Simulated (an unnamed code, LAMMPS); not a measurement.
**Glassy 22BaO-78TiO2 (mol %) (89 atoms): from LDA to hybrid functionals**

Wanted: a ladder of functionals for glassy 22BaO-78TiO2 (mol %) (89 atoms) at one geometry.

Main program and level: unnamed code; Kohn-Sham DFT, PBE, PAW (set soft_2), plane waves.

This is a report of a sequence of runs, with most program output left out.

## Step 1: The structure

The cell holds 89 atoms: 7 Ba, 25 Ti and 57 O. Cell: a = 10.811 Å, b = 10.811 Å, c = 10.811 Å, α = 90.0°, β = 90.0°, γ = 90.0°. 89 atoms (7 Ba, 25 Ti, 57 O) placed at random at 4.2 g/cm³, melted at 4000 K for 10 ps at fixed volume with the Morse and Coulomb pair potential with partial charges (Pedone, Malavasi, Menziani, Cormack and Segre, J. Phys. Chem. B 110, 11780 (2006)). Quenched from 4000 K to 300 K at 100 K/ps and fixed volume, held 10 ps at zero pressure.

Limits known from the start: The quench rate of 100 K/ps far exceeds what a furnace or splat quench reaches, so expect more defects and frozen-in strain than in a real sample. The starting topology of bonds comes from the classical model, and needn't be the one that DFT or experiment would give. Only the Γ point is sampled, in a cell whose shortest periodic width is 11 Å. Spin–orbit coupling is left out, which matters for the levels of the heavy elements.

## Step 2: Making the structure

A classical potential supplies the starting structure, since it reaches far longer times than DFT.

This step: classical MD, Morse and Coulomb pair potential with partial charges (Pedone, Malavasi, Menziani, Cormack and Segre, J. Phys. Chem. B 110, 11780 (2006)) (LAMMPS 22 Jul 2025 - Update 4).

Input file in.lmp:

```
# melt-quench of Ba7Ti25O57
units metal
atom_style charge
boundary p p p
region box block 0 10.6653 0 10.6653 0 10.6653
create_box 3 box
mass 1 137.3270   # Ba
mass 2 47.8670   # Ti
mass 3 15.9990   # O
create_atoms 1 random 7 223876 NULL overlap 1.5 maxtry 2000
create_atoms 2 random 25 223883 NULL overlap 1.5 maxtry 2000
create_atoms 3 random 57 223890 NULL overlap 1.5 maxtry 2000
pair_style hybrid/overlay pedone 5.5 coul/long 8.0
pair_coeff * * coul/long
pair_coeff 1 3 pedone 0.065011 1.547596 3.393410 5   # Ba-O
pair_coeff 2 3 pedone 0.024235 2.254703 2.708943 1   # Ti-O
pair_coeff 3 3 pedone 0.042395 1.379316 3.618701 22   # O-O
set type 1 charge 1.2
set type 2 charge 2.4
set type 3 charge -1.2
kspace_style pppm 1.0e-4
neigh_modify delay 0 every 1 check yes
thermo_style custom step time temp pe press density
thermo_modify norm yes
timestep 0.002
thermo 100
min_style cg
minimize 1e-4 1e-4 200 2000
reset_timestep 0
velocity all create 4000 223877 mom yes dist gaussian
fix lim all nve/limit 0.05
fix lan all langevin 4000 4000 0.2 223878 zero yes
thermo 500
run 1000 post no
# [... 7 lines left out ...]
fix md all nvt temp 4000 300 0.2
run 18500 post no
unfix md
thermo 1666
fix md all npt temp 300 300 0.2 iso 0 0 2
run 5000 post no
unfix md
write_dump all custom glass.dump id type xs ys zs modify sort id
```

Command:

```console
$ lmp -in in.lmp -log none -nocite
```

## Step 3: Plane-wave single point

The first run fixes the reference, at a cutoff of 420 eV.

Input file input.yaml:

```yaml
crystal:
  lattice:
    - [10.81076, 0.0, 0.0]
    - [0.0, 10.81076, 0.0]
    - [0.0, 0.0, 10.81076]
  atoms:
    - { symbol: Ba, position: [0.10542, 0.7117, 0.4596] }
    - { symbol: Ba, position: [0.17668, 0.53919, 0.14594] }
    - { symbol: Ba, position: [0.93162, 0.1732, 0.99345] }
    - { symbol: Ba, position: [0.56854, 0.39503, 0.83041] }
    - { symbol: Ba, position: [0.76596, 0.6265, 0.6178] }
    - { symbol: Ba, position: [0.27309, 0.95354, 0.85952] }
    - { symbol: Ba, position: [0.70475, 0.96321, 0.42488] }
    - { symbol: Ti, position: [0.31406, 0.17664, 0.05466] }
[... 77 atom lines left out ...]
    - { symbol: O, position: [0.35279, 0.64422, 0.45772] }
    - { symbol: O, position: [0.90529, 0.68319, 0.98443] }
    - { symbol: O, position: [0.20541, 0.94234, 0.55521] }
    - { symbol: O, position: [0.795, 0.03851, 0.6664] }
kpoints:
  mp_grid: { grid: [1, 1, 1] }
hamiltonian:
  xc: pbe
scf:
  occupations: { method: fixed }
output:
  forces: true
  stress: true
  populations: true
  dos:
    method: { smearing: { sigma: 0.08 } }
    de: 0.1
    projected: { site_lists: { Ba: [Ba], O: [O], Ti: [Ti] } }
  eigenvalues: true
  write_density: true
  write_potential: true
  volumetric_format: npy
```

Command:

```console
$ dft run input.yaml --threads 4 --pin off --max-ram 8192MiB --backend cpu --events-out ev --progress --plain --runs-dir out
```

The job ended after 23 s (4 threads of Intel Xeon Platinum 8488C (Sapphire Rapids), shared host; peak memory 2 GiB; 74 s of CPU time).

Read from the output:

- free energy: -136601.7917 eV
- free energy per atom: -1534.8516 eV/atom
- SCF cycles: 12
- pressure: 4.651 GPa
- r.m.s. force component: 1.044 eV/Å
- longest force: 4.104 eV/Å
- Fermi energy: 7.371 eV
- gap (highest filled to lowest empty level): 1.909 eV
- spilling of the projection: 0.005294

The r.m.s. force component of 1.0 eV/Å and the pressure of 4.7 GPa set the scale for the differences below.

## Step 4: Functional HSE06

HSE06 mixes in a quarter of exact exchange at short range, which counters self-interaction, at a higher cost.

This step: Kohn-Sham DFT, HSE06, PAW (set soft_2), plane waves (unnamed code).

input.yaml, as its differences from that of step 3:

```diff
@@ -10,3 +10,3 @@
 hamiltonian:
-  xc: pbe
+  xc: hse06
 scf:
@@ -22,4 +22 @@
   eigenvalues: true
-  write_density: true
-  write_potential: true
-  volumetric_format: npy
```

It took 5.9 min on 4 threads; peak memory 4.8 GiB; 23 min of CPU time.

The program notes that the exchange threshold is loose for the stress and the SCF threshold is loose for the stress.

Forces differ from the reference by 179 meV/Å r.m.s., 17 % of their size; the pressure by -4.8 GPa and the gap by +1.4 eV. It took 5.9 min and 27 cycles; the reference's time can't be set against it, since the two runs asked for unlike analyses.

The run gave:

| Item | Value |
| --- | --- |
| free energy | -136613.7132 eV |
| free energy per atom | -1534.9855 eV/atom |
| SCF cycles | 27 |
| pressure | -0.1946 GPa |
| r.m.s. force component | 1.053 eV/Å |
| longest force | 4.526 eV/Å |
| Fermi energy | 6.482 eV |
| gap (highest filled to lowest empty level) | 3.311 eV |
| spilling of the projection | 0.00558 |

Length of the force by element:

```tsv
element	coordination	atoms	mean length of the force (eV/Å)	spread	least	most
Ba	all	7	0.709	0.290	0.267	1.16
O	all	57	1.35	0.665	0.0728	3.37
Ti	all	25	2.42	0.823	1.13	4.53
```

Löwdin charges by element (they lack the spilled electrons, 0.045 e an atom on average):

```tsv
element	coordination	atoms	mean charge (e)	spread	least	most
Ba	all	7	1.79	0.0079	1.78	1.80
O	all	57	-0.786	0.0732	-0.982	-0.647
Ti	all	25	1.45	0.0401	1.36	1.52
```

States in the cell by windows of 1 eV, zero at the Fermi level; the larger projections on atomic orbitals stand beside the total:

```tsv
from (eV)	to (eV)	total	O p	Ti d
-10	-6	0.0	0.0	0.0
-6	-5	48.4	34.2	11.3
-5	-4	87.7	65.4	17.9
-4	-3	69.7	57.3	9.2
-3	-2	66.6	58.5	5.4
-2	-1	54.9	50.2	3.0
-1	0	13.5	12.5	0.6
0	1	1.2	1.1	0.1
1	3	0.0	0.0	0.0
3	4	31.3	2.3	27.1
4	5	62.1	7.2	49.0
```

The curve was stored every 0.10 eV, coarse against its broadening of 0.08 eV, so these counts are rough.

With fixed occupations the program's Fermi level is the highest filled level; weight inside the gap is the broadening of levels at its edges.

Between -26 and -10 eV lie 156 more states.

The stored curve holds about 498 of the 712 electrons; the rest, give or take the few that broadening carries across the Fermi level, lie in deeper levels below its range.

The levels nearest the highest filled one (over half full), pooled over k-points and spins:

```tsv
level less the highest filled one (eV)	occupation
-0.920	2
-0.892	2
-0.833	2
-0.699	2
-0.625	2
0	2
3.31	0
3.35	0
3.44	0
3.51	0
3.53	0
3.60	0
```

## Step 5: Functional r2SCAN (500 eV)

The meta-GGA r2SCAN uses the kinetic energy density as well as the density and its gradient. Besides, the cutoff goes from 420 to 500 eV.

This step: Kohn-Sham DFT, r2SCAN, PAW (set soft_2), plane waves (unnamed code).

input.yaml, as its differences from that of step 4:

```diff
@@ -10,3 +10,3 @@
 hamiltonian:
-  xc: hse06
+  xc: r2scan
 scf:
```

Run time: 40 s. Hardware: 4 threads; peak memory 3.7 GiB.

Forces differ from the reference by 75 meV/Å r.m.s., 7.2 % of their size; the pressure by -3.3 GPa and the gap by +0.28 eV. It took 40 s and 12 cycles; the reference's time can't be set against it, since the two runs asked for unlike analyses.

## Step 6: Functional LDA

LDA has no gradient correction and tends to overbind.

This step: Kohn-Sham DFT, LDA, PAW (set soft_2), plane waves (unnamed code).

input.yaml, as its differences from that of step 5:

```diff
@@ -10,3 +10,3 @@
 hamiltonian:
-  xc: r2scan
+  xc: lda
 scf:
```

Wall time 18 s (4 threads); peak memory 1.9 GiB.

Forces differ from the reference by 184 meV/Å r.m.s., 18 % of their size; the pressure by -8.9 GPa and the gap by -0.042 eV.

## Step 7: Functional PBE0

PBE0 mixes in a quarter of exact exchange at all ranges.

This step: Kohn-Sham DFT, PBE0, PAW (set soft_2), plane waves (unnamed code).

input.yaml, as its differences from that of step 6:

```diff
@@ -10,3 +10,3 @@
 hamiltonian:
-  xc: lda
+  xc: pbe0
 scf:
```

The job ended after 6.3 min (4 threads; peak memory 4.8 GiB; 24 min of CPU time).

Forces differ from the reference by 181 meV/Å r.m.s., 17 % of their size; the pressure by -4.9 GPa and the gap by +2.2 eV. It took 6.3 min and 27 cycles; the reference's time can't be set against it, since the two runs asked for unlike analyses.

## Step 8: Functional PBEsol

PBEsol restores the gradient expansion of exchange for slowly varying densities and usually gives shorter bonds in solids than PBE.

This step: Kohn-Sham DFT, PBEsol, PAW (set soft_2), plane waves (unnamed code).

input.yaml, as its differences from that of step 7:

```diff
@@ -10,3 +10,3 @@
 hamiltonian:
-  xc: pbe0
+  xc: pbesol
 scf:
```

The job ended after 19 s (4 threads; peak memory 2 GiB).

Forces differ from the reference by 90 meV/Å r.m.s., 8.6 % of their size; the pressure by -4.6 GPa.

## Step 9: Functional B3LYP

B3LYP mixes in a fifth of exact exchange at all ranges, with LYP correlation.

This step: Kohn-Sham DFT, B3LYP, PAW (set soft_2), plane waves (unnamed code).

input.yaml, as its differences from that of step 8:

```diff
@@ -10,3 +10,3 @@
 hamiltonian:
-  xc: pbesol
+  xc: b3lyp
 scf:
```

Wall time 5.9 min (4 threads); peak memory 4.8 GiB; 22 min of CPU time.

Forces differ from the reference by 118 meV/Å r.m.s., 11 % of their size; the pressure by -1.3 GPa and the gap by +1.7 eV. It took 5.9 min and 28 cycles; the reference's time can't be set against it, since the two runs asked for unlike analyses.

## Step 10: A changed input

The input is spoilt on purpose; the run shows how that looks.

This step: Kohn-Sham DFT, PBE, PAW (set soft_2), plane waves (unnamed code).

Input file input.yaml:

```yaml
crystal:
  lattice:
    - [10.81076, 0.0, 0.0]
    - [0.0, 10.81076, 0.0]
    - [0.0, 0.0, 10.81076]
  atoms:
    - { symbol: Ba, position: [0.10542, 0.7117, 0.4596] }
    - { symbol: Ba, position: [0.17668, 0.53919, 0.14594] }
    - { symbol: Ba, position: [0.93162, 0.1732, 0.99345] }
    - { symbol: Ba, position: [0.56854, 0.39503, 0.83041] }
    - { symbol: Ba, position: [0.76596, 0.6265, 0.6178] }
    - { symbol: Ba, position: [0.27309, 0.95354, 0.85952] }
    - { symbol: Ba, position: [0.70475, 0.96321, 0.42488] }
    - { symbol: Ti, position: [0.31406, 0.17664, 0.05466] }
[... 77 atom lines left out ...]
    - { symbol: O, position: [0.35279, 0.64422, 0.45772] }
    - { symbol: O, position: [0.90529, 0.68319, 0.98443] }
    - { symbol: O, position: [0.20541, 0.94234, 0.55521] }
    - { symbol: O, position: [0.795, 0.03851, 0.6664] }
kpoints:
  mp_grid: { grid: [1, 1, 1] }
hamiltonian:
  xc: pbe
scf:
  occupations: { method: fixed }
  max_iter: 50
output:
  forces: true
```

Run time: 50 s. Hardware: 4 threads; peak memory 1.8 GiB.

The run converged on the changed input; its numbers don't describe the system as set up.

The fault in the input: atoms that overlap (crystal.atoms[52].position = [0.37800022, 0.1207, 0.40678]). The fix is to restore the position.

## Step 11: Changed: hamiltonian.xc = "rpbe" and scf.n_extra_bands = 2

This functional strengthens the gradient correction of exchange, which tends to weaken binding against PBE. Changed here: hamiltonian.xc = "rpbe" and scf.n_extra_bands = 2.

This step: Kohn-Sham DFT, RPBE, PAW (set soft_2), plane waves (unnamed code).

Input file input.yaml:

```yaml
crystal:
  lattice:
    - [10.81076, 0.0, 0.0]
    - [0.0, 10.81076, 0.0]
    - [0.0, 0.0, 10.81076]
  atoms:
    [... the 89 atom lines of step 3 ...]
kpoints:
  mp_grid: { grid: [1, 1, 1] }
hamiltonian:
  xc: rpbe
scf:
  occupations: { method: fixed }
  n_extra_bands: 2
output:
  forces: true
  stress: true
  populations: true
  dos:
    method: { smearing: { sigma: 0.15 } }
    de: 0.1
    projected: { site_lists: { Ba: [Ba], O: [O], Ti: [Ti] } }
  eigenvalues: true
```

Elapsed: 17 s, on 4 threads; peak memory 1.8 GiB.

Forces differ from the reference by 57 meV/Å r.m.s., 5.5 % of their size; the pressure by +3.6 GPa and the gap by +0.013 eV.

## Step 12: The ladder side by side

Differences are against the plane-wave reference (Kohn-Sham DFT, PBE, PAW (set soft_2), plane waves), whose r.m.s. force component is 1.04 eV/Å. Times are for 4 threads of Intel Xeon Platinum 8488C (Sapphire Rapids), shared host. The reference's time includes grids, which some other runs skip.

```tsv
run	Δ force, r.m.s. (meV/Å)	share of r.m.s. force (%)	Δ pressure (GPa)	Δ gap (eV)	cycles	time	host memory (GiB)
reference	-	-	-	-	12	23 s	2.0
functional HSE06	179	17.2	-4.85	1.40	27	5.9 min	4.8
functional r2SCAN (500 eV)	74.8	7.16	-3.27	0.283	12	40 s	3.7
functional LDA	184	17.7	-8.92	-0.0419	12	18 s	1.9
functional PBE0	181	17.3	-4.94	2.16	27	6.3 min	4.8
functional PBEsol	89.5	8.58	-4.65	-0.0037	12	19 s	2.0
functional B3LYP	118	11.3	-1.28	1.68	28	5.9 min	4.8
hamiltonian.xc = "rpbe" and scf.n_extra_bands = 2	57.3	5.49	3.64	0.0128	13	17 s	1.8
```

## Step 13: The reference in detail

The comparisons rest on this run, so its electronic structure is set out here.

Length of the force by element:

```tsv
element	coordination	atoms	mean length of the force (eV/Å)	spread	least	most
Ba	all	7	0.659	0.272	0.258	1.10
O	all	57	1.43	0.695	0.327	3.56
Ti	all	25	2.27	0.776	1.01	4.10
```

Löwdin charges by element (they lack the spilled electrons, 0.042 e an atom on average):

```tsv
element	coordination	atoms	mean charge (e)	spread	least	most
Ba	all	7	1.78	0.0086	1.76	1.79
O	all	57	-0.710	0.0757	-0.921	-0.566
Ti	all	25	1.27	0.0351	1.19	1.33
```

Density of states as counts of states in windows of 1 eV (from the Fermi level), total and the larger projections:

```tsv
from (eV)	to (eV)	total	O p	Ti d	Ba p
-14	-13	0.0	0.0	0.0	0.0
-13	-12	6.1	0.1	0.0	5.9
-12	-11	33.5	0.9	0.2	31.8
-11	-10	2.3	0.1	0.0	2.2
-10	-6	0.0	0.0	0.0	0.0
-6	-5	8.7	6.0	2.2	0.0
-5	-4	92.7	65.2	22.5	0.4
-4	-3	79.7	62.0	13.9	0.4
-3	-2	75.5	64.3	8.0	0.3
-2	-1	64.7	58.3	4.3	0.2
-1	0	19.2	17.7	1.0	0.0
0	1	1.5	1.3	0.1	0.0
1	2	3.4	0.3	3.0	0.0
2	3	56.6	6.1	47.2	0.0
3	4	69.3	11.7	50.3	0.0
```

The curve was stored every 0.100 eV, coarse against its broadening of 0.08 eV, so these counts are rough.

With fixed occupations the program's Fermi level is the highest filled level; weight inside the gap is the broadening of levels at its edges.

Between -26 and -14 eV lie 116 more states.

The stored curve holds about 500 of the 712 electrons; the rest, give or take the few that broadening carries across the Fermi level, lie in deeper levels below its range.

The levels nearest the highest filled one (over half full), pooled over k-points and spins:

```tsv
level less the highest filled one (eV)	occupation
-0.828	2
-0.803	2
-0.767	2
-0.630	2
-0.548	2
0	2
1.91	0
1.94	0
2.01	0
2.10	0
2.11	0
2.19	0
```

[end of part 1 of 2]

[Logs are printed without paths, hosts, clocks, repeated set-up lines and the standing remarks that a program may print on its own settings, such as how far it seeks lower states.]

[Hosts, paths, dates, database ids (printed as entryN), source tags and the programs' standing remarks are cut or masked in the printed files.]
